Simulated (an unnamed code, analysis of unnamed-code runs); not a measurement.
# The vacancy V_O (F centre) in MgO (Fm-3m) at charge +1, part 2 of 2

One charge state (+1) of a vacancy in MgO (Fm-3m), run in a cell of 54 host atoms with 1 O taken out.

unnamed code; plane-wave PAW DFT, PBEsol; relaxation and single points of a defect supercell at fixed charge in a uniform background.

So far: Set-up; Geometry, PBEsol.

### Step 3. Single point

Level of this step: plane-wave PAW DFT, PBEsol; single point of a charged defect supercell on the structure relaxed with PBEsol (unnamed code).

This run also reports how far each state near the gap is spread, and the spin density at the nuclei.

The input, qp1_M1.point/input.yaml:

```yaml
crystal:
  checkpoint: "../qp1_M1.relax_smeared.run"
  host: checkpoint
total_charge: 1
basis:
  ecutwfc: 420
  xc_grid: 2
hamiltonian:
  xc: pbesol
kpoints:
  mp_grid: { grid: [1, 1, 1] }
magnetization:
  spin_polarized: true
  initial_magnetization: 1
  spin_locking: { lock_magnetization: hard }
scf:
  occupations: { method: fermi_dirac, width: 0.01 }
  max_iter: 100
output:
  forces: true
  eigenvalues: true
  charged_corrections:
    epsilon: 3.25
    static_epsilon: 10.37
    defect_position: [0.5, 0.5, 0.5]
  eigenstates: { localisation: true }
  populations: true
  efg: {}
  band_densities: [{ bands: [v1, v1] }, { bands: [c1, c1] }]
  write_density: true
  write_potential: true
  volumetric_format: npy
checkpoint:
  read: "../qp1_M1.relax_smeared.run"
  write: "../qp1_M1.point.run"
  compress: false
  write_wavefunctions: false
  write_every: 100000
```

Command:

```console
$ dft run input.yaml --threads 4 --pin off --max-ram 7536MiB --backend cpu --events-out ev --progress --plain --runs-dir out
```

Numbers of over 12 decimals in the logs are rounded to 6 here.

The program printed:

```text
[...]
Warning: the atoms were moved onto the symmetric positions of the space group found under crystal.symmetry.tolerance 1.0e-5 (fractional; [...]
Warning: checkpoint.read: the run can stay near the saved state's solution: 32 site(s) moved relative to the saved geometry (max |Δs| = 2.339e-6 fractional); [...]
crystal.checkpoint: the structure is that of <dir>, a `relax` run, at its step 5: its result, under pbesol at a charge of 1 e; 53 atoms read, 0 with a starting moment; crystal.structure_sha256 for this input is
[...]
Crystal: 53 atoms, lattice volume = 505.257 Å³
Basis set: ecut = 420 eV, 9841 PW (Γ), exchange–correlation on 120×120×120 points (8 copies of the dense FFT grid, shifted against one another)
Bands: 266, of which v1, the nominal top of the filled ones, is band 213 counted from 1 (212 counted from 0)
Symmetry: 48 space group operations
[...]
k-points: 1
[...]
Starting moments: Σ|m| = 1 μB on 53 of 53 sites; this step starts from the density that it was given
[...]
iter 1 solved again at ethr=2.28e-8 eV; its pass at ethr=3.10e-3 eV (dr2=9.69e-5 eV) is discarded
[...]
SCF iter   2: F=-66292.068909 eV  HF=-66292.068909 eV  |F-HF|=1.18e-9  |Δ(HF+E_count)|=   1.47e-7  Δρ=4.10e-7 (↑3.85e-7 ↓4.10e-7)  dr2=2.95e-9  dr2_m=2.75e-11  M=1.000 μB ∫|m|=1.050 μB  ethr=1.87e-12  ⟨swp⟩=13.0  Hψ=3400  notcnv=0
SCF 1 converged in 2 iterations: F = -66292.068909 eV  dr2 = 2.95e-9
[...]
SCF converged after 2 iterations
Magnetization: 1.0000 μB (213.0000 up, 212.0000 down)
Absolute magnetization: 1.0487 μB (∫|ρ↑−ρ↓|, with the PAW one-centre terms)
[...]
Per-site moments (μB) at R_I (Å): [(0.000147452, 0.863257), (0.000517951, 0.868130), (0.00143548, 0.868130), [... 50 left out ...]
Free energy (F): -66292.068909 eV
[...]
Internal energy: -66292.068909 eV  (E = F + TS)
E sigma→0 (E₀):  -66292.068909 eV
Fermi energy:    10.067235 (↑ 11.208992, ↓ 9.308445) eV
[...]
--- Forces (eV/Å), atoms counted from 1 ---
  atom   1  Mg     0.00000000     0.00000000    -0.00000000
  atom   2  O      0.00008222     0.00008222     0.00008222
  [... 21 atoms left out ...]
  atom  24  O      0.00000000    -0.00011029     0.00011029
  [... 3 atoms left out ...]
  atom  28  Mg     0.00000000     0.00000000     0.00026197
  [... 3 atoms left out ...]
  atom  32  Mg     0.00000000     0.00026197     0.00000000
  [... 1 atom left out ...]
  atom  34  Mg    -0.00026197     0.00000000     0.00000000
  [... 4 atoms left out ...]
  atom  39  O      0.00011029    -0.00011029    -0.00000000
  [... 3 atoms left out ...]
  atom  43  O      0.00011029     0.00000000    -0.00011029
  atom  44  Mg     0.00026197     0.00000000    -0.00000000
  atom  45  O      0.00000000    -0.00011029    -0.00011029
  atom  46  Mg     0.00000000    -0.00026197    -0.00000000
  [... 3 atoms left out ...]
  atom  50  Mg     0.00000000     0.00000000    -0.00026197
  [... 3 atoms left out ...]
  max |Σ_I F_I| component: 1.63e-19 eV/Å
--- PAW observables at the nuclei: V_zz in 10²¹ V/m², potentials from the cell's mean, atoms counted from 1 ---
  [... 46 lines on atoms farther from the defect left out ...]
  atom  24  O  V_zz =    +1.410263   η = 0.4667   by run symmetry: allowed
            electrostatic potential = -623.551257 V   contact ρ = 2141.255724 e/Å³   contact ρ_s (e/Å³): all electrons +0.302459, valence +0.307281
  [... 6 lines on atoms farther from the defect left out ...]
  atom  28  Mg V_zz =    +1.062998   η = 0.0000   by run symmetry: allowed
[...]
atom  32  Mg V_zz =    +1.062998   η = 0.0000   by run symmetry: allowed
[...]
atom  34  Mg V_zz =    +1.062998   η = 0.0000   by run symmetry: allowed
[...]
atom  39  O  V_zz =    +1.410263   η = 0.4667   by run symmetry: allowed
[...]
atom  43  O  V_zz =    +1.410263   η = 0.4667   by run symmetry: allowed
[...]
atom  44  Mg V_zz =    +1.062998   η = 0.0000   by run symmetry: allowed
[...]
atom  45  O  V_zz =    +1.410263   η = 0.4667   by run symmetry: allowed
[...]
atom  46  Mg V_zz =    +1.062998   η = 0.0000   by run symmetry: allowed
[...]
atom  50  Mg V_zz =    +1.062998   η = 0.0000   by run symmetry: allowed
[...]
--- Charged-cell corrections in eV (Makov–Payne, q = +1.000 e, ε = 3.250 of the electrons, 10.370 with the ions) ---
[...]
E_corr1          = +0.803355  (monopole, q²α_M/2εL)
  F Makov-Payne    = n/a  (the rows are of the electrons' constant alone; dft place-levels tells what screens the charge)
[...]
--- Band table (eV) ---
[...]
--- Löwdin populations: 53 sites ---
  site symbol       q [e]    m [muB]
     0     Mg      8.4668     0.0001
     1      O      7.3728     0.0007
  [... 21 atoms left out ...]
    23      O      7.3673     0.0148
  [... 3 atoms left out ...]
    27     Mg      8.5472     0.0803
  [... 3 atoms left out ...]
    31     Mg      8.5472     0.0803
  [... 1 atom left out ...]
    33     Mg      8.5472     0.0803
  [... 4 atoms left out ...]
    38      O      7.3673     0.0148
  [... 3 atoms left out ...]
    42      O      7.3673     0.0148
    43     Mg      8.5472     0.0803
    44      O      7.3673     0.0148
    45     Mg      8.5472     0.0803
  [... 3 atoms left out ...]
    49     Mg      8.5472     0.0803
  [... 3 atoms left out ...]
  spilling = 0.009524 (of n_electrons = 425.000000)
--- Band densities, each state counted as filled ---
  window                                       electrons  max residual (eV)  cut levels
  bands: [v1, v1]                    1.000000 + 1.000000             1.9e-4           0
  bands: [c1, c1]                    1.000000 + 1.000000             5.6e-5           0
```

Run time: 4 s. Hardware: 4 threads of Intel Xeon 6975P-C (Granite Rapids), shared host; peak memory 1.1 GiB.

From eigenstates.tsv, first k-point; energies on the run's zero. The participation number counts the atoms that a state is spread over, of 53; bands count from 0.

```csv
spin,band,energy (eV),occupation,participation,largest share on,share
down,206,7.481,1.00,16.1,O8,0.10
down,207,7.481,1.00,15.5,O4,0.12
down,208,7.481,1.00,15.6,O2,0.11
down,209,7.877,1.00,27.4,O2,0.05
down,210,7.877,1.00,27.5,O4,0.05
down,211,7.877,1.00,27.5,O8,0.05
down,212,10.729,0.00,15.6,Mg28,0.10
down,213,13.205,0.00,50.5,Mg28,0.03
down,214,15.015,0.00,26.7,Mg28,0.07
down,215,15.015,0.00,25.3,Mg32,0.09
down,216,15.015,0.00,27.0,Mg34,0.07
up,207,7.477,1.00,15.0,O2,0.12
up,208,7.477,1.00,14.3,O4,0.14
up,209,7.870,1.00,27.2,O2,0.05
up,210,7.870,1.00,27.2,O8,0.05
up,211,7.870,1.00,27.1,O4,0.06
up,212,9.405,1.00,13.4,Mg28,0.11
up,213,13.013,0.00,52.3,O6,0.02
up,214,14.554,0.00,15.8,Mg34,0.12
up,215,14.554,0.00,17.2,Mg28,0.09
up,216,14.554,0.00,15.6,Mg32,0.12
up,217,15.396,0.00,39.2,O12,0.05
```

Under PBEsol at the zone centre alone, the highest filled state is spin up, spread over 13 of 53 atoms, and the lowest empty one, 1.32 eV above it, is spin down, spread over 16 of 53 atoms.

Valence electrons by atom (Löwdin), nearest atoms first, with the excess over far atoms of the same element, which can also hold differences between inequivalent host sites (the log counts sites from 0):

```csv
atom,distance from the centre (Å),electrons,excess
Mg46,2.21,8.547,0.072
Mg44,2.21,8.547,0.072
Mg50,2.21,8.547,0.072
Mg28,2.21,8.547,0.072
Mg34,2.22,8.547,0.072
Mg32,2.22,8.547,0.072
O39,2.95,7.367,-0.009
O45,2.95,7.367,-0.009
```

The atoms' spheres hold 0.19 of the 1 μB, none over 0.01 μB.

Isotropic hyperfine couplings from the contact spin densities (Fermi contact term with core polarisation, no dipolar part), the largest:

```csv
atom,isotope,distance from the centre (Å),contact spin density (e/Å³),A (MHz)
O10,17O,2.96,0.302,-27.2
O12,17O,2.96,0.302,-27.2
O16,17O,2.96,0.302,-27.2
O22,17O,2.95,0.302,-27.2
O24,17O,2.95,0.302,-27.2
O26,17O,2.96,0.302,-27.2
O29,17O,2.95,0.302,-27.2
O31,17O,2.96,0.302,-27.2
O33,17O,2.96,0.302,-27.2
O39,17O,2.95,0.302,-27.2
```

Spin density in the ac plane at fractional y = 0.500, through the centre, with atoms of O within 0.45 Å of it.

Ten even steps from '0' (-0.002 e/Å³) to '9' (0.082 e/Å³), each cell a mean:
```
0000000000000000000000000
0000000000000000000000000
0000000000000000000000000
0000110000011000000000000
0000341000014200000000000
0000110000001100000000000
0000000011110000000000000
0000000123332100000000000
0000000134555320000000000
0000000135787642000000000
0000100136899864100100000
0000230025799985310240000
0000031013689986420031000
0000000002468887521000000
0000000000235666421000000
0000000000012444321000000
0000000000000122110000000
0000000000000001000000000
0000000000013100000231000
0000000000002200000130000
0000000000000000000000000
0000000000000000000000000
0000000000000000000000000
0000000000000000000000000
```
Columns run along a (8.9 Å), rows up along c (8.9 Å). Atoms in or near the plane, at fractional coordinates: O at (0.17, 0.17), O at (0.17, 0.50), O at (0.17, 0.83), O at (0.50, 0.17), O at (0.50, 0.83), O at (0.83, 0.17), O at (0.83, 0.50), O at (0.83, 0.83).

Electrostatic potential energy in the ac plane at fractional y = 0.500, through the centre, with atoms of O within 0.45 Å of it. With pseudopotentials it is smooth inside the atoms' cores, unlike the true potential.

Ten even steps from '_' (-36 eV) to '@' (12 eV), each cell a mean:
```
@@@@@@@@@@@@@@@@@@@@@@@@@@@@@@@@@@@@@@@@@@@@@@@@@@
@@@@@@%%@@@@@@@@@@@@@@%%%%@@@@@@@@@@@@%%%%@@@@@@@@
@@@@**::--##@@@@@@@@##::::**@@@@@@@@@@--..==%%@@@@
@@@@**..__::%%@@@@@@%%::__..**@@@@@@@@==____==@@@@
@@@@@@==__..**@@@@@@@@++..__==@@@@@@@@%%::__::%%@@
@@@@@@@@++==##@@@@@@@@@@**==**@@@@@@@@@@%%++++%%@@
@@@@@@@@@@@@@@@@@@@@@@@@@@@@@@@@@@@@@@@@@@@@@@@@@@
@@@@@@@@@@@@@@@@@@@@@@@@@@@@@@@@@@@@@@@@@@@@@@@@@@
@@@@@@@@@@@@@@@@@@@@@@@@@@@@@@@@@@@@@@@@@@@@@@@@@@
@@@@%%##%%@@@@@@@@@@@@@@@@@@@@@@@@@@@@%%%%@@@@@@@@
@@@@**::::##@@@@@@@@@@@@@@@@@@@@@@@@%%--..==%%@@@@
@@@@**..__::%%@@@@@@@@@@@@@@@@@@@@@@@@--____==@@@@
@@@@@@==__..**@@@@@@@@@@@@@@@@@@@@@@@@##::__::%%@@
@@@@@@@@**==##@@@@@@@@@@@@@@@@@@@@@@@@@@##++++@@@@
@@@@@@@@@@@@@@@@@@@@@@@@@@@@@@@@@@@@@@@@@@@@@@@@@@
@@@@@@@@@@@@@@@@@@@@@@@@@@@@@@@@@@@@@@@@@@@@@@@@@@
@@@@@@@@@@@@@@@@@@@@@@@@@@@@@@@@@@@@@@@@@@@@@@@@@@
@@@@%%##%%@@@@@@@@@@@@##%%@@@@@@@@@@@@####@@@@@@@@
@@@@++::::##@@@@@@@@##::..++@@@@@@@@%%--..==%%@@@@
@@@@**____::%%@@@@@@%%::____**@@@@@@@@==____==@@@@
@@@@%%==__..**@@@@@@@@**..__==@@@@@@@@##::__::%%@@
@@@@@@@@**==##@@@@@@@@@@##++**@@@@@@@@@@%%++**@@@@
@@@@@@@@@@@@@@@@@@@@@@@@@@@@@@@@@@@@@@@@@@@@@@@@@@
@@@@@@@@@@@@@@@@@@@@@@@@@@@@@@@@@@@@@@@@@@@@@@@@@@
```
Columns run along a (8.9 Å; values clipped at the 3rd and 97th percentile), rows up along c (8.9 Å). Atoms in or near the plane, at fractional coordinates: O at (0.17, 0.17), O at (0.17, 0.50), O at (0.17, 0.83), O at (0.50, 0.17), O at (0.50, 0.83), O at (0.83, 0.17), O at (0.83, 0.50), O at (0.83, 0.83).

Valence density in the ac plane at fractional y = 0.500, through the centre, with atoms of O within 0.45 Å of it. It is the smooth field of the valence electrons, not physical close to the nuclei.

Ten even steps from '_' (0.1 e/Å³) to '@' (6.7 e/Å³), each cell a mean:
```
__________________________________________________
____......____________....____________....________
____::++==..________..==++::________..--**--..____
____::##@@++..______..++@@##::________--@@%%--____
____..==%%##::________--##%%--________..++%%++..__
______..::--..__________::--::__________..--::..__
__________________________________________________
__________________________________________________
__________________________________________________
____......____________________________....________
____::++++..________________________..--**--..____
____::##@@++..________________________==@@%%--____
______--##**::________________________..**%%==..__
________::--..__________________________..--::..__
__________________________________________________
__________________________________________________
__________________________________________________
____......__________......____________....________
____::++++..________..++**--________..==**==..____
____::##@@++..______..++@@##::________--@@%%--____
____..==%%**::________::**##--________..++##==..__
________::--..__________..::::__________..::::..__
__________________________________________________
__________________________________________________
```
Columns run along a (8.9 Å), rows up along c (8.9 Å). Atoms in or near the plane, at fractional coordinates: O at (0.17, 0.17), O at (0.17, 0.50), O at (0.17, 0.83), O at (0.50, 0.17), O at (0.50, 0.83), O at (0.83, 0.17), O at (0.83, 0.50), O at (0.83, 0.83).

From the caveats of place-levels on the PBEsol run of this state at the zone centre alone, each cut to its opening words:

- charge +1 (1 μB): its only k-point is the zone centre, where a defect's energies can be off by tenths of an eV or more
- charge +1 (1 μB): its alignment with the host at atomic sites is doubtful: the cell is too small to show whether the defect's potential has decayed: take a larger one
- charge +1 (1 μB): flagged: stability check not made

### Step 4. Results

```yaml
charge: +1
total_moment: 1.00 μB, locked in the input
energy_gained_in_the_first_finished_relaxation_of_this_state_as_set_up: 1.48 eV, from the randomly displaced start
largest_displacement_from_the_ideal_sites: 0.11 Å
atoms_nearest_to_the_centre: Mg 2.21, Mg 2.21, Mg 2.21, Mg 2.21, Mg 2.22, Mg 2.22 Å
highest_filled_state_at_the_first_k_point: spin up, spread over 13 of 53 atoms
lowest_empty_state_at_the_first_k_point: 1.32 eV above it, spin down, spread over 16 of 53 atoms
largest_contact_hyperfine_coupling: -27 MHz (17O, O10)
```

In words: At charge +1 the cell relaxes by 1.48 eV from its start (a figure that depends in part on that start) in its first finished relaxation; after the last one (PBEsol) atoms stand up to 0.11 Å from the ideal sites; at the first k-point the highest filled state is spread over 13 of 53 atoms and the lowest empty one lies 1.32 eV above it. place-levels (PBEsol) holds charge +1 at 1 μB. The energy fell by 1.477 eV from the randomly displaced start; against the sites as typed, Mg46 ends farthest off, by 0.11 Å, once the mean shift is taken out. Against a neutral run at the same places, place-levels reads the difference in charge as narrow (1.05 Å where it is widest against the cell, wide from 1.26 Å); the carrier so read can be that of either run. Keep in mind: sampling at the zone centre alone can move energies of charged and open-shell states by tenths of an eV or more in cells of this size; the images are only 8.9 Å apart; PBEsol makes the gap too small and tends to spread out bound carriers.

[Logs are printed without paths, hosts, clocks, repeated set-up lines and the standing remarks that a program may print on its own settings, such as how far it seeks lower states.]

[Hosts, paths, dates, database ids (printed as entryN), source tags and the programs' standing remarks are cut or masked in the printed files.]

[A defect's name tells the site on which it was built; relaxed atoms can leave that site.]

[For some hosts the program warned that the k-mesh of the response run may be too coarse for force constants and the static dielectric constant; such warnings are not shown here.]
